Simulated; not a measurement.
## Electron–phonon scattering in Nb2AlC (P6_3/mmc)

How good a conductor is Nb2AlC (P6_3/mmc) when only phonons scatter, and how much computing does the answer need?

Method: DFT LDA, scalar-relativistic, plane waves, PAW; PAW set soft_1.

**1. The structure**

The structure is hexagonal, space group P6_3/mmc (No. 194). Conventional cell: a = 3.123 Å, b = 3.123 Å, c = 13.938 Å, α = 90.00°, β = 90.00°, γ = 120.00°. Nearest to Al lie 6 Nb at 2.87 Å and 6 Al at 3.12 Å. Nb has 3 C at 2.19 Å and 3 Al at 2.87 Å nearest. Nearest to C lie 6 Nb at 2.19 Å. Farther neighbours are not listed.

**2. Rough relaxation**

The start is far from rest, so a relaxation with loose thresholds does the first part.

Input file input.yaml:

```yaml
crystal:
  lattice:
    - [3.1225695162, 0.0, 0.0]
    - [-1.5612847581, 2.7042245261, 0.0]
    - [0.0, 0.0, 13.93806553]
  atoms:
    - { symbol: Al, position: [0.33333333, 0.66666667, 0.75] }
    - { symbol: Al, position: [0.66666667, 0.33333333, 0.25] }
    - { symbol: Nb, position: [0.33333333, 0.66666667, 0.0897486] }
    - { symbol: Nb, position: [0.66666667, 0.33333333, 0.5897486] }
    - { symbol: Nb, position: [0.66666667, 0.33333333, 0.9102514] }
    - { symbol: Nb, position: [0.33333333, 0.66666667, 0.4102514] }
    - { symbol: C, position: [0.0, 0.0, 0.0] }
    - { symbol: C, position: [0.0, 0.0, 0.5] }
kpoints:
  mp_grid: { grid: [9, 9, 2] }
hamiltonian:
  xc: lda
  pseudopotentials: { kind: paw, paw: { folder: soft_1 }, xc_functional: pbe }
scf:
  occupations: { method: gaussian, width: 0.1 }
output:
  forces: true
  stress: true
  eigenvalues: true
relax:
  adjacent_minimum: "off"
  f_tol: 0.05
  max_steps: 80
  cell: { stress_tol: 0.5 }
```

Launch:

```sh
$ dft run input.yaml --threads 8 --pin off --max-ram 20480MiB --backend cpu --events-out ev --progress --plain --runs-dir out
```

Numbers of over 12 decimals in the logs are rounded to 6 here.

Log:

```text
The last accepted step is kept in <dir> (removed where the run ends without a failure and the disk answers)
Engine: dft, aarch64-unknown-linux-gnu
Pseudopotentials: kind: paw
Pseudopotential: Al, paw, valence charge 3, recommended cutoff 420 eV (normal), soft_1/Al.paw
Pseudopotential: Nb, paw, valence charge 13, recommended cutoff 420 eV (normal), soft_1/Nb.paw
Pseudopotential: C, paw, valence charge 4, recommended cutoff 420 eV (normal), soft_1/C.paw
Functional definition: SPW92
  exchange = slater_x
  correlation = pw_c
Crystal: 8 atoms, lattice volume = 117.695 Å³
Basis set: ecut = 420 eV, 2279 PW (Γ)
Bands: 41, of which v1, the nominal top of the filled ones, is band 33 counted from 1 (32 counted from 0)
Symmetry: 24 space group operations
Space group: P63/mmc (ITA 194), of the structure as read, at distance tolerance 4.9e-5 Å
k-points: 24 of 162
Non-local potential: Al, projectors of the file, l = 0: 2, l = 1: 2, l = 2: 1
Non-local potential: Nb, projectors of the file, l = 0: 3, l = 1: 2, l = 2: 2, l = 3: 1
Non-local potential: C, projectors of the file, l = 0: 2, l = 1: 2, l = 2: 1
PAW form: soft (Blöchl's): semilocal exchange-correlation on the pseudo side does not see the compensation charge
PAW frozen core: Al, regenerated for the run's functional, and the local potential with it (the file was generated under x = pbe(κ = 0.804, μ = 0.219515), c = pbe(β = 0.066725))
PAW frozen core: Nb, regenerated for the run's functional, and the local potential with it (the file was generated under x = pbe(κ = 0.804, μ = 0.219515), c = pbe(β = 0.066725))
PAW frozen core: C, regenerated for the run's functional, and the local potential with it (the file was generated under x = pbe(κ = 0.804, μ = 0.219515), c = pbe(β = 0.066725))
PAW one-centre angular grid: Al, 110 points (default); XC on 64 Gauss nodes
PAW one-centre angular grid: Nb, 590 points (default); XC on 64 Gauss nodes
PAW one-centre angular grid: C, 110 points (default); XC on 64 Gauss nodes
Initial density: superposition of atomic densities (chi_scale 0.1, normalization cell, long waves kept (reshape's long-wave potential 0.28 eV rms))
Initial wavefunctions: pseudopotential atomic-orbital guess
Functional: x = slater, c = lda
SCF iter   1: F=—  HF=-19292.248797 eV  |F-HF|=—  |Δ(HF+E_count)|=         —  Δρ=1.05e-1  dr2=2.11e1  ethr=3.10e-3  ⟨swp⟩=6.2  Hψ=4138  notcnv=0
preconditioner: auto → Kerker (q_TF=auto, 2.478 Å⁻¹)  [metal: Δε(μ)=0.067 eV  Ē_g=6.756 eV  σ=0.100 eV  W_gap=0.35  n_scr=28 (ndim 8)  ℏωp=20.0 eV  f_vac=0.000  D(μ)=4.37/eV (n_scr^D=40)]
SCF iter   2: F=—  HF=-19287.263824 eV  |F-HF|=—  |Δ(HF+E_count)|=    4.98e0  Δρ=3.76e-2  dr2=2.34e0  ethr=3.10e-3  ⟨swp⟩=3.0  Hψ=2111  notcnv=0  defer=61
SCF iter   3: F=—  HF=-19286.732393 eV  |F-HF|=—  |Δ(HF+E_count)|=   5.31e-1  Δρ=1.55e-2  dr2=3.00e-1  ethr=3.10e-3  ⟨swp⟩=2.2  Hψ=1444  notcnv=0  defer=64
SCF iter   4: F=—  HF=-19286.673001 eV  |F-HF|=—  |Δ(HF+E_count)|=   5.94e-2  Δρ=2.05e-3  dr2=6.07e-3  ethr=4.55e-4  ⟨swp⟩=2.0  Hψ=1483  notcnv=0  defer=62
SCF iter   5: F=—  HF=-19286.671705 eV  |F-HF|=—  |Δ(HF+E_count)|=   1.30e-3  Δρ=4.71e-4  dr2=3.75e-4  ethr=9.20e-6  ⟨swp⟩=2.1  Hψ=1387  notcnv=0  defer=61
SCF iter   6: F=—  HF=-19286.671596 eV  |F-HF|=—  |Δ(HF+E_count)|=   1.08e-4  Δρ=5.59e-5  dr2=4.68e-6  ethr=5.69e-7  ⟨swp⟩=2.0  Hψ=1305  notcnv=0  defer=61
SCF iter   7: F=—  HF=-19286.671595 eV  |F-HF|=—  |Δ(HF+E_count)|=   1.31e-6  Δρ=1.16e-5  dr2=2.10e-7  ethr=7.09e-9  ⟨swp⟩=2.2  Hψ=1394  notcnv=0  defer=61
SCF iter   8: F=-19286.671595 eV  HF=-19286.671595 eV  |F-HF|=5.69e-9  |Δ(HF+E_count)|=   4.28e-8  Δρ=2.30e-6  dr2=1.01e-8  ethr=1.52e-10  ⟨swp⟩=11.1  Hψ=4283  notcnv=0
SCF 1 converged in 8 iterations: F = -19286.671595 eV  dr2 = 1.01e-8
  greatest PAW one-centre occupation: 0.997 electrons in one spin orbital (limit 2), on the Nb atom at site 5 (counted from 0), in its partial waves of l = 0
relax step   1: F+E_penalty+E_count = -19286.67159504 eV  Δ(F+E_penalty+E_count) = +0.000e0 eV  max|allowed force component| = 9.236e-1 eV/Å  Δτ_max = 0.0000 Å  P = -9.541 GPa  Ω = 117.695 Å³  (8 SCF iters, dr2 threshold 1.00e-7 eV, accepted)
Crystal: 8 atoms, lattice volume = 108.543 Å³
Basis set: ecut = 420 eV, 2097 PW (Γ)
Initial density: handed on by an earlier stage of this run
Initial wavefunctions: those handed on with the density
iter 1 solved again at ethr=4.02e-4 eV; its pass at ethr=3.10e-3 eV (dr2=2.65e-1 eV) is discarded
SCF iter   1: F=—  HF=-19286.804111 eV  |F-HF|=—  |Δ(HF+E_count)|=         —  Δρ=1.35e-2  dr2=2.87e-1  ethr=4.02e-4  ⟨swp⟩=1.5  Hψ=4715  notcnv=0
preconditioner: auto → Resta (q_TF=auto, 2.511 Å⁻¹)  ε∞=11.5  [insulator: Δε(μ)=0.181 eV  Ē_g=6.423 eV  σ=0.100 eV  W_gap=0.80  n_scr=28 (ndim 8)  ℏωp=20.8 eV  f_vac=0.000  D(μ)=1.56/eV (n_scr^D=6)  ε∞_Penn≈11.5]
SCF iter   2: F=—  HF=-19286.747458 eV  |F-HF|=—  |Δ(HF+E_count)|=   5.67e-2  Δρ=4.83e-3  dr2=3.45e-2  ethr=4.02e-4  ⟨swp⟩=2.0  Hψ=1458  notcnv=0
SCF iter   3: F=—  HF=-19286.739918 eV  |F-HF|=—  |Δ(HF+E_count)|=   7.54e-3  Δρ=9.68e-4  dr2=5.60e-4  ethr=5.23e-5  ⟨swp⟩=2.0  Hψ=1278  notcnv=0
SCF iter   4: F=—  HF=-19286.739844 eV  |F-HF|=—  |Δ(HF+E_count)|=   7.37e-5  Δρ=1.28e-4  dr2=1.18e-5  ethr=8.48e-7  ⟨swp⟩=2.9  Hψ=1800  notcnv=0
iter 5 did not close the SCF: its close was put off for the readings that it lacked (scf_convergence_deferred on its scf_iter line)
SCF iter   5: F=-19286.739842 eV  HF=-19286.739842 eV  |F-HF|=4.33e-7  |Δ(HF+E_count)|=   2.03e-6  Δρ=1.99e-5  dr2=5.62e-7  ethr=1.79e-8  ⟨swp⟩=2.0  Hψ=1384  notcnv=0
SCF iter   6: F=-19286.739842 eV  HF=-19286.739842 eV  |F-HF|=8.11e-9  |Δ(HF+E_count)|=   1.17e-7  Δρ=3.67e-6  dr2=1.59e-8  ethr=8.52e-10  ⟨swp⟩=3.8  Hψ=3865  notcnv=0
SCF 2 converged in 6 iterations: F = -19286.739842 eV  dr2 = 1.59e-8
relax step   2: F+E_penalty+E_count = -19286.73984216 eV  Δ(F+E_penalty+E_count) = -6.825e-2 eV  max|allowed force component| = 2.937e-1 eV/Å  Δτ_max = 0.0108 Å  P = +9.202 GPa  Ω = 108.543 Å³  energy of the carried Pulay correction = +4.215e-3 eV  (6 SCF iters, dr2 threshold 8.00e-7 eV, accepted)
Crystal: 8 atoms, lattice volume = 113.514 Å³
Basis set: ecut = 420 eV, 2217 PW (Γ)
iter 1 solved again at ethr=7.10e-5 eV; its pass at ethr=3.10e-3 eV (dr2=4.68e-2 eV) is discarded
SCF iter   1: F=—  HF=-19286.867242 eV  |F-HF|=—  |Δ(HF+E_count)|=         —  Δρ=5.87e-3  dr2=4.86e-2  ethr=7.10e-5  ⟨swp⟩=1.0  Hψ=4606  notcnv=0
preconditioner: auto → Resta (q_TF=auto, 2.493 Å⁻¹)  ε∞=12.0  [insulator: Δε(μ)=0.203 eV  Ē_g=6.138 eV  σ=0.100 eV  W_gap=0.84  n_scr=28 (ndim 8)  ℏωp=20.3 eV  f_vac=0.000  D(μ)=1.21/eV (n_scr^D=6)  ε∞_Penn≈12.0]
SCF iter   2: F=—  HF=-19286.856128 eV  |F-HF|=—  |Δ(HF+E_count)|=   1.11e-2  Δρ=2.33e-3  dr2=7.01e-3  ethr=7.10e-5  ⟨swp⟩=2.0  Hψ=1232  notcnv=0
SCF iter   3: F=—  HF=-19286.854418 eV  |F-HF|=—  |Δ(HF+E_count)|=   1.71e-3  Δρ=5.20e-4  dr2=2.68e-4  ethr=1.06e-5  ⟨swp⟩=2.0  Hψ=1370  notcnv=0
SCF iter   4: F=—  HF=-19286.854374 eV  |F-HF|=—  |Δ(HF+E_count)|=   4.42e-5  Δρ=6.43e-5  dr2=4.62e-6  ethr=4.05e-7  ⟨swp⟩=2.9  Hψ=1793  notcnv=0
iter 5 did not close the SCF: its close was put off for the readings that it lacked (scf_convergence_deferred on its scf_iter line)
SCF iter   5: F=-19286.854373 eV  HF=-19286.854373 eV  |F-HF|=6.52e-8  |Δ(HF+E_count)|=   4.35e-7  Δρ=8.29e-6  dr2=9.80e-8  ethr=7.00e-9  ⟨swp⟩=2.0  Hψ=1210  notcnv=0
SCF iter   6: F=-19286.854373 eV  HF=-19286.854373 eV  |F-HF|=3.42e-10  |Δ(HF+E_count)|=   1.42e-8  Δρ=2.34e-6  dr2=4.05e-9  ethr=1.49e-10  ⟨swp⟩=3.0  Hψ=3279  notcnv=0
SCF 3 converged in 6 iterations: F = -19286.854373 eV  dr2 = 4.05e-9
relax step   3: F+E_penalty+E_count = -19286.85437333 eV  Δ(F+E_penalty+E_count) = -1.145e-1 eV  max|allowed force component| = 7.075e-2 eV/Å  Δτ_max = 0.0122 Å  P = -0.718 GPa  Ω = 113.514 Å³  energy of the carried Pulay correction = +1.884e-3 eV  (6 SCF iters, dr2 threshold 8.00e-7 eV, accepted)
[...]
relax step   4: F+E_penalty+E_count = -19286.85760820 eV  Δ(F+E_penalty+E_count) = -3.235e-3 eV  max|allowed force component| = 1.134e-2 eV/Å  Δτ_max = 0.0045 Å  P = -0.053 GPa  Ω = 113.011 Å³  energy of the carried Pulay correction = +2.115e-3 eV  (6 SCF iters, dr2 threshold 8.00e-7 eV, accepted)
Initial wavefunctions: pseudopotential atomic-orbital guess (no wavefunctions were taken with the density)
iter 1 solved again at ethr=9.80e-9 eV; its pass at ethr=3.10e-3 eV (dr2=6.47e-6 eV) is discarded
SCF iter   1: F=—  HF=-19286.855920 eV  |F-HF|=—  |Δ(HF+E_count)|=         —  Δρ=6.15e-5  dr2=5.89e-7  ethr=9.80e-9  ⟨swp⟩=3.6  Hψ=6954  notcnv=0
preconditioner: auto → Resta (q_TF=auto, 2.494 Å⁻¹)  ε∞=11.9  [insulator: Δε(μ)=0.168 eV  Ē_g=6.179 eV  σ=0.100 eV  W_gap=0.76  n_scr=28 (ndim 8)  ℏωp=20.4 eV  f_vac=0.000  D(μ)=1.53/eV (n_scr^D=6)  ε∞_Penn≈11.9]
SCF iter   2: F=—  HF=-19286.855921 eV  |F-HF|=—  |Δ(HF+E_count)|=   1.25e-6  Δρ=3.21e-5  dr2=1.26e-7  ethr=8.92e-10  ⟨swp⟩=2.0  Hψ=1216  notcnv=0
iter 3 did not close the SCF: its close was put off for the readings that it lacked (scf_convergence_deferred on its scf_iter line)
SCF iter   3: F=-19286.855921 eV  HF=-19286.855921 eV  |F-HF|=2.01e-9  |Δ(HF+E_count)|=   1.63e-7  Δρ=3.69e-6  dr2=1.93e-9  ethr=1.92e-10  ⟨swp⟩=2.0  Hψ=1208  notcnv=0
iter 4 did not close the SCF: its close was put off for the readings that it lacked (scf_convergence_deferred on its scf_iter line)
SCF iter   4: F=-19286.855921 eV  HF=-19286.855921 eV  |F-HF|=3.64e-12  |Δ(HF+E_count)|=   2.05e-9  Δρ=1.53e-7  dr2=1.08e-11  ethr=2.92e-12  ⟨swp⟩=1.5  Hψ=1029  notcnv=0
iter 5 did not close the SCF: its close was put off for the readings that it lacked (scf_convergence_deferred on its scf_iter line)
SCF iter   5: F=-19286.855921 eV  HF=-19286.855921 eV  |F-HF|=7.28e-12  |Δ(HF+E_count)|=  7.28e-12  Δρ=2.68e-8  dr2=1.09e-12  ethr=1.00e-12  ⟨swp⟩=1.0  Hψ=984  notcnv=0
iter 6 did not close the SCF: its close was put off for the readings that it lacked (scf_convergence_deferred on its scf_iter line)
SCF iter   6: F=-19286.855921 eV  HF=-19286.855921 eV  |F-HF|=0.00e0  |Δ(HF+E_count)|=    0.00e0  Δρ=7.64e-9  dr2=7.38e-14  ethr=1.00e-12  ⟨swp⟩=1.0  Hψ=984  notcnv=0
SCF iter   7: F=-19286.855921 eV  HF=-19286.855921 eV  |F-HF|=0.00e0  |Δ(HF+E_count)|=    0.00e0  Δρ=2.87e-9  dr2=1.12e-14  ethr=1.00e-12  ⟨swp⟩=1.0  Hψ=2084  notcnv=0
SCF 5 converged in 7 iterations: F = -19286.855921 eV  dr2 = 1.12e-14
relax step   5: F+E_penalty+E_count = -19286.85592145 eV  Δ(F+E_penalty+E_count) = +1.687e-3 eV  max|allowed force component| = 1.127e-2 eV/Å  Δτ_max = 0.0000 Å  P = -0.079 GPa  Ω = 113.011 Å³  stress off target by 3.03e-1 GPa  SCF on the basis re-selected at this cell (its energy is not comparable with the rows above)  (7 SCF iters)
basis re-selected at this cell: Δ(F+E_penalty+E_count) = +1.687e-3 eV, ΔP = -0.026 GPa vs the last step (what re-selecting the basis moved, of the pressure what is left beyond the Pulay correction that the steps carried, after the strain that the cell walked since its last selection, with what the two solves' SCF thresholds leave and, on support functions, any second-order correction that the steps lacked; it is no m [...]
SCF converged after 7 iterations
Free energy (F): -19286.855921 eV
Harris-Foulkes:  -19286.855921 eV  (|F-HF|=0.00e0)
Internal energy: -19286.848289 eV  (E = F + TS)
E sigma→0 (E₀):  -19286.852105 eV
Entropy (-TS):   -0.007633 eV (-0.954 meV/atom)
Fermi energy:    15.036020 eV
--- Per-component energies (eV) ---
  E_band       = -337.269076
  E_kinetic    = 1721.606659
  E_local      = -4762.550116  (includes V_loc(G=0)·N_el)
  E_nonlocal   = 462.535204
  E_hartree    = 1865.528931
  E_xc         = -832.876208
  E_vxc        = -983.501674  (∫ρ·V_xc dr)
  E_paw        = -12969.014611  (= ΣΔE_a)
  E_vpaw       = -506.417196  (= ΣTr[D̂ρ^β])
  E_aug_tail   = 0.000185  (compensation charges beyond the density's cutoff)
  E_ewald      = -4774.018206
  E_core_change = 1.939873  (= ΣΔE_core)
  E_smearing   = -0.007633  (= −TS)
  E_closure    = 0.000000  (closes the sum)
  Σ components = -19286.855921   (vs F -19286.855921, Δ=0.00e0)
--- Forces (eV/Å), atoms counted from 1 ---
  atom   1  Al     0.00000000     0.00000000    -0.00000000
  atom   2  Al     0.00000000    -0.00000000     0.00000000
  atom   3  Nb    -0.00000000     0.00000000    -0.01126615
  atom   4  Nb     0.00000000    -0.00000000    -0.01126615
  atom   5  Nb     0.00000000    -0.00000000     0.01126615
  atom   6  Nb    -0.00000000     0.00000000     0.01126615
  atom   7  C     -0.00000000    -0.00000000    -0.00000000
  atom   8  C     -0.00000000    -0.00000000     0.00000000
  max |Σ_I F_I| component: 3.24e-17 eV/Å
--- Stress (GPa, compression-positive) ---
       -0.270560      -0.000000       0.000000
       -0.000000      -0.270560      -0.000000
        0.000000      -0.000000       0.302709
  P = ⅓ Tr σ = -0.0795 GPa (-0.795 kbar)
--- Band table (eV; the first three rows and the last of 24) ---
  k-point 0: bands = [... 29 lower, 14.1859, 14.6469, 14.6469, 14.6793, 14.6793, 16.0904, 16.0904, 16.2047, ... 4 higher]
  k-point 1: bands = [... 29 lower, 14.0044, 14.6629, 14.6629, 14.6629, 14.6629, 16.1448, 16.1448, 16.1448, ... 4 higher]
  k-point 2: bands = [... 29 lower, 14.1279, 14.1365, 14.4398, 14.9023, 14.9473, 15.3366, 15.9163, 15.9594, ... 4 higher]
  k-point 23: bands = [... 29 lower, 12.8889, 13.5322, 13.5322, 14.1106, 14.1106, 16.0973, 16.0973, 17.1128, ... 4 higher]
--- Relaxed structure (4 steps of the walk, 4 accepted, 1 SCFs on fresh bases) ---
  F+E_penalty+E_count = -19286.85592145 eV   max|allowed force component| = 1.127e-2 eV/Å   (the final SCF, on the basis selected at the relaxed cell)
  cell:  # Å, volume = 113.0108 Å³
    - [3.088204, 0, 1.6937356773163137e-18]
    - [-1.544102, 2.674463, -8.468678386581578e-19]
    - [7.560247654539135e-18, 0, 13.682882]
  atoms:
    - { symbol: Al, position: [0.333333, 0.666667, 0.750000] }
    - { symbol: Al, position: [0.666667, 0.333333, 0.250000] }
    - { symbol: Nb, position: [0.333333, 0.666667, 0.088418] }
    - { symbol: Nb, position: [0.666667, 0.333333, 0.588418] }
    - { symbol: Nb, position: [0.666667, 0.333333, 0.911582] }
    - { symbol: Nb, position: [0.333333, 0.666667, 0.411582] }
    - { symbol: C, position: [0, 0, 0] }
    - { symbol: C, position: [0, 0, 0.500000] }
```

It took 5.3 s on 8 threads of Arm Neoverse V2, shared host; peak memory 0.59 GiB; 36 s of CPU time.

Step by step:

```
step  energy less that of the first step (eV)  largest force component (eV/Å)  pressure (GPa)  volume (Å³)
   1                                   0.0000                          0.9236           -9.54       117.69
   2                                  -0.0682                          0.2937            9.20       108.54
   3                                  -0.1828                          0.0708           -0.72       113.51
   4                                  -0.1860                          0.0113           -0.05       113.01
  5*                                  -0.1843                          0.0113           -0.08       113.01
```

Relaxation steps marked * repeat the geometry before them on a plane-wave basis chosen anew for their cell, so energy and pressure can jump there.

Forces are held to the 24 operations that the run works with; a distortion that breaks them can't arise in this run.

```
conventional cell, symmetrised  before   after  change
                         a (Å)   3.123   3.088  -1.1 %
                         b (Å)   3.123   3.088  -1.1 %
                         c (Å)  13.938  13.683  -1.8 %
              volume (Å³/atom)   14.71   14.13  -4.0 %
```

The atoms that moved most (Å, as changes of fractional coordinates times the final cell):

```
atom     dx     dy      dz  length
 Nb4  0.000  0.000  -0.018   0.018
 Nb3  0.000  0.000  -0.018   0.018
 Nb5  0.000  0.000   0.018   0.018
 Nb6  0.000  0.000   0.018   0.018
```

This step gave:

* pressure: -0.07947 GPa
* volume per atom: 14.13 Å³/atom
* metallic on mesh: yes
* gap on the k-mesh: 0 eV

The largest force is now 0.011 eV/Å and the largest stress component 0.30 GPa.

**3. Relaxing cell and atoms**

Lattice constant and positions set the bands and the force constants, so the cell is relaxed first.

input.yaml, the sections that differ from step 2:

```yaml
crystal:
  lattice:
    - [3.0882037607, 0.0, 0.0]
    - [-1.5441018803, 2.6744629088, 0.0]
    - [0.0, 0.0, 13.6828823816]
  atoms:
    - { symbol: Al, position: [0.3333333333, 0.6666666667, 0.75] }
    - { symbol: Al, position: [0.6666666667, 0.3333333333, 0.25] }
    - { symbol: Nb, position: [0.3333333333, 0.6666666667, 0.0884175415] }
    - { symbol: Nb, position: [0.6666666667, 0.3333333333, 0.5884175415] }
    - { symbol: Nb, position: [0.6666666667, 0.3333333333, 0.9115824585] }
    - { symbol: Nb, position: [0.3333333333, 0.6666666667, 0.4115824585] }
    - { symbol: C, position: [0.0, 0.0, 0.0] }
    - { symbol: C, position: [0.0, 0.0, 0.5] }
relax:
  adjacent_minimum: "off"
  f_tol: 0.005
  max_steps: 80
  cell: { stress_tol: 0.05 }
# kpoints, hamiltonian, scf, output: as in step 2
```

Log:

```text
[the first part of the log is left out]
  atom   2  Al     0.00000000    -0.00000000    -0.00000000
  atom   3  Nb    -0.00000000     0.00000000     0.00002377
  atom   4  Nb     0.00000000    -0.00000000     0.00002377
  atom   5  Nb     0.00000000    -0.00000000    -0.00002377
  atom   6  Nb    -0.00000000     0.00000000    -0.00002377
  atom   7  C      0.00000000     0.00000000    -0.00000000
  atom   8  C      0.00000000     0.00000000     0.00000000
  max |Σ_I F_I| component: 5.32e-17 eV/Å
--- Stress (GPa, compression-positive) ---
[...]
cell:  # Å, volume = 113.0019 Å³
    - [3.084778, -2.883558426912906e-11, 0]
    - [-1.542389, 2.671496, 0]
    - [0, 0, 13.712210]
  atoms:
    - { symbol: Al, position: [0.333333, 0.666667, 0.750000] }
    - { symbol: Al, position: [0.666667, 0.333333, 0.250000] }
    - { symbol: Nb, position: [0.333333, 0.666667, 0.088355] }
    - { symbol: Nb, position: [0.666667, 0.333333, 0.588355] }
    - { symbol: Nb, position: [0.666667, 0.333333, 0.911645] }
    - { symbol: Nb, position: [0.333333, 0.666667, 0.411645] }
    - { symbol: C, position: [0, 0, 0] }
    - { symbol: C, position: [0, 0, 0.500000] }
[key lines of the parts left out:]
P = ⅓ Tr σ = -0.0200 GPa (-0.200 kbar)
```

The job ended after 4.2 s (8 threads; peak memory 0.57 GiB).

The steps of the relaxation:

```
step  energy less that of the first step (eV)  largest force component (eV/Å)  pressure (GPa)  volume (Å³)
   1                                   0.0000                          0.0112           -0.08       113.01
   2                                  -0.0001                          0.0104            0.04       112.96
   3                                  -0.0005                          0.0000           -0.02       113.00
   4                                  -0.0004                          0.0000           -0.02       113.00
```

The log counts 1 steps on a newly chosen plane-wave basis, not all of them marked here; energy and pressure can jump at such steps.

```
conventional cell, symmetrised  before   after  change
                         a (Å)   3.088   3.085  -0.1 %
                         b (Å)   3.088   3.085  -0.1 %
                         c (Å)  13.683  13.712  +0.2 %
              volume (Å³/atom)   14.13   14.13  -0.0 %
```

This step gave:

```
pressure : -0.02001 GPa
```

The largest force is now 2.4e-5 eV/Å and the largest stress component 0.022 GPa.

(Part 1 of 4 ends here.)

[Logs are printed without paths, hosts, clocks, repeated set-up lines and the standing remarks that a program may print on its own settings, such as how far it seeks lower states.]

[Hosts, paths, dates, database ids (printed as entryN), source tags and the programs' standing remarks are cut or masked in the printed files.]
